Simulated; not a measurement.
# Lattice dynamics of TiO2 (Anatase, I4_1/amd), part 2 of 2

How does TiO2 (Anatase, I4_1/amd) vibrate, and is this structure a minimum?

DFT PBEsol, scalar-relativistic, plane waves, PAW.

So far: Starting point; Relaxation.

### Step 2. Relaxation (continued)

ELF in the ac plane of the conventional cell at fractional y = 0.000, with atoms of Ti and O within 0.2 Å of it. It is the smooth field of the valence electrons, not physical close to the nuclei.

Values, 24 rows by 14 columns, each cell a mean:
```
0.33 0.48 0.47 0.25 0.61 0.78 0.58 0.44 0.70 0.78 0.41 0.32 0.54 0.43
0.49 0.38 0.21 0.20 0.61 0.77 0.66 0.57 0.71 0.75 0.42 0.15 0.28 0.44
0.43 0.38 0.25 0.15 0.33 0.56 0.67 0.69 0.64 0.48 0.22 0.18 0.31 0.41
0.73 0.74 0.64 0.31 0.13 0.21 0.33 0.35 0.27 0.16 0.16 0.47 0.69 0.74
0.44 0.69 0.77 0.44 0.21 0.40 0.51 0.53 0.50 0.31 0.22 0.64 0.77 0.57
0.61 0.74 0.74 0.35 0.38 0.56 0.29 0.17 0.45 0.55 0.26 0.55 0.79 0.70
0.79 0.75 0.56 0.19 0.35 0.60 0.45 0.33 0.52 0.54 0.20 0.32 0.67 0.78
0.50 0.40 0.22 0.07 0.13 0.33 0.47 0.49 0.42 0.26 0.08 0.11 0.29 0.46
0.10 0.08 0.07 0.14 0.28 0.38 0.43 0.43 0.42 0.35 0.22 0.09 0.06 0.08
0.01 0.03 0.15 0.43 0.67 0.76 0.75 0.74 0.77 0.74 0.59 0.29 0.08 0.02
0.01 0.04 0.21 0.57 0.77 0.78 0.57 0.44 0.69 0.81 0.71 0.41 0.12 0.02
0.01 0.03 0.15 0.50 0.75 0.80 0.69 0.60 0.74 0.80 0.67 0.34 0.08 0.01
0.01 0.01 0.06 0.26 0.56 0.72 0.78 0.79 0.76 0.67 0.44 0.16 0.03 0.01
0.01 0.01 0.02 0.07 0.22 0.37 0.48 0.51 0.45 0.32 0.14 0.04 0.01 0.01
0.02 0.02 0.01 0.01 0.03 0.06 0.09 0.10 0.08 0.05 0.02 0.01 0.02 0.02
0.23 0.19 0.12 0.04 0.02 0.01 0.01 0.01 0.01 0.01 0.02 0.08 0.16 0.22
0.66 0.61 0.48 0.25 0.07 0.02 0.01 0.01 0.01 0.03 0.13 0.36 0.54 0.64
0.77 0.80 0.76 0.56 0.23 0.05 0.01 0.01 0.02 0.10 0.38 0.66 0.78 0.78
0.45 0.69 0.80 0.70 0.39 0.10 0.01 0.01 0.03 0.19 0.54 0.77 0.78 0.58
0.58 0.73 0.80 0.69 0.39 0.11 0.02 0.01 0.04 0.20 0.54 0.76 0.79 0.67
0.69 0.67 0.62 0.45 0.21 0.06 0.03 0.02 0.03 0.09 0.31 0.54 0.65 0.68
0.35 0.31 0.21 0.11 0.08 0.13 0.20 0.23 0.16 0.09 0.07 0.15 0.27 0.35
0.53 0.54 0.39 0.12 0.19 0.47 0.64 0.67 0.59 0.36 0.10 0.22 0.47 0.53
0.16 0.47 0.59 0.24 0.42 0.75 0.79 0.79 0.80 0.67 0.25 0.40 0.59 0.30
```
Columns run along a (3.8 Å), rows up along c (9.6 Å), edges of the conventional cell, whose origin can differ from the input's. Atoms in or near the plane, at fractional coordinates: Ti at (0.00, 0.00), Ti at (0.50, 0.75), O at (0.00, 0.21), O at (0.50, 0.96), O at (0.50, 0.54), O at (0.00, 0.79).

In this step the volume went from 11.35 to 11.31 Å³/atom.

### Step 3. Tight relaxation

Phonons need a cell at rest on their own settings, so the relaxation is repeated with tight tolerances on forces and stress, using the mesh and the filling of the phonon run that follows.

input.yaml reads:

```yaml
crystal:
  lattice:
    - [-1.884891629, 1.884891629, 4.7758664463]
    - [1.884891629, -1.884891629, 4.7758664463]
    - [1.884891629, 1.884891629, -4.7758664463]
  atoms:
    - { symbol: Ti, position: [0.0, 0.0, 0.0] }
    - { symbol: Ti, position: [0.75, 0.25, 0.5] }
    - { symbol: O, position: [0.207527598, 0.207527598, 0.0] }
    - { symbol: O, position: [0.957527598, 0.457527598, 0.5] }
    - { symbol: O, position: [0.542472402, 0.042472402, 0.5] }
    - { symbol: O, position: [0.792472402, 0.792472402, 0.0] }
kpoints:
  mp_grid: { grid: [10, 10, 10] }
hamiltonian:
  xc: pbesol
scf:
  occupations: { method: fixed }
output:
  forces: true
  stress: true
  eigenvalues: true
relax:
  adjacent_minimum: "off"
  f_tol: 0.001
  max_steps: 60
  cell: { stress_tol: 0.01 }
```

The run is started by

```console
> dft run input.yaml --threads 4 --pin off --max-ram 14336MiB --backend cpu --events-out ev --progress --plain --runs-dir out
```

Numbers of over 12 decimals in the logs are rounded to 6 here.

Output:

```text
[...]
- [-1.884891629, 1.884891629, 4.7758664463]
    - [1.884891629, -1.884891629, 4.7758664463]
    - [1.884891629, 1.884891629, -4.7758664463]
  atoms:
    - { symbol: Ti, position: [0.0, 0.0, 0.0] }
    - { symbol: Ti, position: [0.75, 0.250000, 0.5] }
    - { symbol: O, position: [0.207528, 0.207528, 0.0] }
    - { symbol: O, position: [0.957527598, 0.457527598, 0.5] }
    - { symbol: O, position: [0.542472402, 0.042472, 0.5] }
    - { symbol: O, position: [0.792472, 0.792472, 0.0] }
[key lines of the parts left out:]
SCF converged after 5 iterations
Free energy (F): -7199.733274 eV
Fermi energy:    7.247953 eV
P = ⅓ Tr σ = -0.0000 GPa (-0.000 kbar)
```

The job ended after 5.4 s (4 threads of Arm Neoverse V2, shared host; peak memory 0.48 GiB).

Little changed from the start: no atom moved by 0.005 Å and no cell edge by 0.1 %.

This step gave:

```
pressure : -2.29e-5 GPa
```

The largest force component left is 0.095 meV/Å and the pressure is 0.000 GPa, within the tolerances set. The cell now holds 11.31 Å³/atom.

### Step 4. Modes at Γ

The zone centre is the only wavevector solved here; it holds the modes that light can see, as far as symmetry allows. No field response is asked.

Edit input.yaml of step 3 so:

```diff
@@ -19,9 +19,4 @@
 output:
-  forces: true
-  stress: true
   eigenvalues: true
-relax:
-  adjacent_minimum: "off"
-  f_tol: 0.001
-  max_steps: 60
-  cell: { stress_tol: 0.01 }
+phonons:
+  method: dfpt
```

Output:

```text
zone centre: on kpoints.mp_grid the ground state, and the responses unless they are solved on pairs of k-points, stand on 171 of the mesh's 1000 k-points, reduced under 4 symmetry operations, with k and −k counted as one. Each operation leaves every solved displacement unchanged or reverses it
[...]
Crystal: 6 atoms, lattice volume = 67.871 Å³
Basis set: ecut = 420 eV, 1315 PW (Γ), exchange–correlation on 80×80×80 points (8 copies of the dense FFT grid, shifted against one another)
Bands: 30, of which v1, the nominal top of the filled ones, is band 24 counted from 1 (23 counted from 0)
Symmetry: 16 space group operations
k-points: 171 of 1000 (irreducible under 4 space group operations, time reversal used)
[...]
SCF iter   1: F=—  HF=-7199.764360 eV  |F-HF|=—  |Δ(HF+E_count)|=         —  Δρ=1.61e-2  dr2=1.34e-1  ethr=1.77e-3  ⟨swp⟩=3.7  Hψ=19020  notcnv=0  defer=358
[...]
SCF iter   9: F=-7199.733274 eV  HF=-7199.733274 eV  |F-HF|=6.37e-12  |Δ(HF+E_count)|=  5.37e-11  Δρ=6.17e-8  dr2=2.41e-12  ethr=1.00e-12  ⟨swp⟩=6.0  Hψ=21873  notcnv=0
SCF 1 converged in 9 iterations: F = -7199.733274 eV  dr2 = 2.41e-12
[...]
DFPT response loops at Γ: preconditioner auto → Resta (q_TF=auto, 2.575 Å⁻¹)  ε∞=5.3 (no band partly filled); β = 1.00, the filter's whole step (`scf.mixing.beta` (0.50) is not read by the response loops at its default; to damp them type it under 1.00, their step now; it binds the ground state too); Broyden in place of MSR1
SCF converged after 9 iterations
Free energy (F): -7199.733274 eV
[...]
Internal energy: -7199.733274 eV  (E = F + TS)
E sigma→0 (E₀):  -7199.733274 eV
Fermi energy:    7.247953 eV
[...]
--- Band table (eV; the first three rows and the last of 171) ---
  k-point 0: bands = [... 20 lower, 6.4881, 6.4881, 6.7876, 6.7876, 9.3698, 10.1213, 11.3214, 11.3214, ... 2 higher]
  k-point 1: bands = [... 20 lower, 6.2780, 6.2959, 6.5101, 6.9189, 9.8119, 10.1848, 10.8963, 11.1297, ... 2 higher]
  k-point 2: bands = [... 20 lower, 5.6711, 6.0991, 6.6527, 7.0206, 10.2254, 10.4537, 10.6148, 10.9360, ... 2 higher]
  k-point 170: bands = [... 20 lower, 5.9932, 5.9932, 7.1495, 7.1495, 9.7319, 9.7319, 11.0795, 11.0795, ... 2 higher]
--- Phonons (Γ-DFPT): 5 representative perturbations + reference, on 171 of 1000 k-points (Σ response iterations 19) ---
  k mesh reduced under 4 symmetry operations, with k and −k counted as one. Each operation leaves every solved displacement unchanged or reverses it
  ASR residual: 4.152e-5 → 0.000e0 eV/Å²; symmetrization residual: 4.607e-6 eV/Å²
  ASR residual per site (eV/Å²): 4.15e-5 4.15e-5 1.34e-5 1.34e-5 1.34e-5 1.34e-5
  Γ frequencies (cm⁻¹): 0.00 0.00 0.00 133.64 133.64 169.00 169.00 227.51 227.51 328.17 372.85 417.91 417.91 489.80 511.95 537.31 618.20 618.20
  non-analytic LO–TO correction: not included (Born effective charges unavailable; polar crystals: no LO–TO splitting at Γ)
```

The job ended after 63 s (4 threads; peak memory 1.4 GiB; 4 min of CPU time).

The column dr2 measures how far the density is from self-consistency, as an energy; F and HF (Harris–Foulkes) agree once it is small.

Numbers from this step:

| Item | Value |
| --- | --- |
| sum-rule residual before enforcement | 4.15e-5 eV/Å² |
| point group | 4/mmm |
| highest optical mode at the zone centre (no LO-TO term) | 618.2 cm⁻¹ |
| lowest optical zone-centre mode | 133.6 cm⁻¹ |

Without the LO-TO term. Patterns of degenerate modes are one choice out of their space. Modes at Γ, with each element's share of the kinetic energy:

| mode | frequency (cm⁻¹) | symmetry | Ti % | O % |
| --- | --- | --- | --- | --- |
| 1 | 0.0 | acoustic | 60 | 40 |
| 2 | 0.0 | acoustic | 60 | 40 |
| 3 | 0.0 | acoustic | 60 | 40 |
| 4 | 133.6 | Eg | 99 | 1 |
| 5 | 133.6 | Eg | 99 | 1 |
| 6 | 169.0 | Eg | 0 | 100 |
| 7 | 169.0 | Eg | 0 | 100 |
| 8 | 227.5 | Eu | 38 | 62 |
| 9 | 227.5 | Eu | 38 | 62 |
| 10 | 328.2 | A2u | 40 | 60 |
| 11 | 372.9 | B1g | 99 | 1 |
| 12 | 417.9 | Eu | 2 | 98 |
| 13 | 417.9 | Eu | 2 | 98 |
| 14 | 489.8 | B1g | 1 | 99 |
| 15 | 511.9 | A1g | 0 | 100 |
| 16 | 537.3 | B2u | 0 | 100 |
| 17 | 618.2 | Eg | 0 | 100 |
| 18 | 618.2 | Eg | 0 | 100 |

Displacements in mode 5 (133.6 cm⁻¹), the largest set to 1:
```
Ti1  0.14  1.00  0.00
Ti2 -0.14 -1.00  0.00
O3   0.02 -0.08  0.00
O4   0.01 -0.12  0.00
O5  -0.02  0.08  0.00
O6  -0.01  0.12  0.00
```

Displacements in mode 8 (227.5 cm⁻¹), the largest set to 1:
```
Ti1  0.02 -0.50  0.00
Ti2  0.02 -0.50  0.00
O3  -0.04  0.51  0.00
O4  -0.02  1.00  0.00
O5  -0.04  0.51  0.00
O6  -0.02  1.00  0.00
```

Before it was imposed, the acoustic sum rule was missed by 4.2e-5 eV/Å². Small misses are needed for a sound result but don't prove that mesh and cutoff are converged. The lowest optical mode is real, 134 cm⁻¹.

### Step 5. Results

```
space group after relaxation (within 0.01 Å)            : I4_1/amd
volume per atom                                         : 11.3 Å³
gap on the k-mesh                                       : 2.12 eV
highest optical mode at the zone centre (no LO-TO term) : 618 cm⁻¹
lowest optical zone-centre mode                         : 134 cm⁻¹
imaginary modes at Γ (the only wavevector solved)       : none
```

**Reading.** The structure is stable against zone-centre distortions, since no mode there is imaginary; other wavevectors were not solved, so zone-boundary instabilities are untested. Without the field, the optical modes at Γ span 134 to 618 cm⁻¹. No dispersion was computed. The highest mode in this list at Γ, 618.2 cm⁻¹, is mostly motion of O (100 % of the kinetic energy). These are harmonic frequencies at zero temperature: anharmonic shifts, linewidths and thermal expansion are left out.

Comparison with the measured values:

| quantity | measured | PBEsol, PAW |
| --- | --- | --- |
| lattice constant a (Å) | 3.782 | 3.770 (-0.3 %) |
| lattice constant c (Å) | 9.502 | 9.552 (+0.5 %) |
| band gap (gap on the k-mesh) (eV) | 3.22 | 2.12 (-1.10 eV) |
| Raman mode, B1g, Ti-O antisymmetric … (cm⁻¹) | 393 | 373 (-5.1 %) |
| Raman mode, A1g + B1g, unresolved band (cm⁻¹) | 516 | 512 (-0.8 %) |

Measured values from pmc:7952686 (2021), pmc:7353264 (2020) and pmc:7198570 (2020).

How well it matches: The lattice constant a is off by -0.3 %: good agreement. The lattice constant c is off by +0.5 %: good agreement. The band gap is off by -1.10 eV. Local and semilocal functionals usually give gaps below the measured ones. The computed gap is read on a k-mesh, which can miss the band edges. An optical gap can lie under the band gap by the exciton's binding. Zero-point and thermal motion shift the measured gap. The Raman mode is off by -5.1 %: fair agreement. The Raman mode is off by -0.8 %: good agreement. The grades are ours: good and fair within 0.7 and 1.5 % for the lattice constant a, 0.8 and 2 % for the lattice constant c and 3 and 7 % for the Raman mode. 2 further measured lines are left out: they lack a usable label, or no computed mode of their label or degeneracy could be paired (by label, or within 15 % without labels). Zero-point motion and thermal expansion are not in the computed lattice constants and Raman mode.

[Logs are printed without paths, hosts, clocks, repeated set-up lines and the standing remarks that a program may print on its own settings, such as how far it seeks lower states.]

[Hosts, paths, dates, database ids (printed as entryN), source tags and the programs' standing remarks are cut or masked in the printed files.]
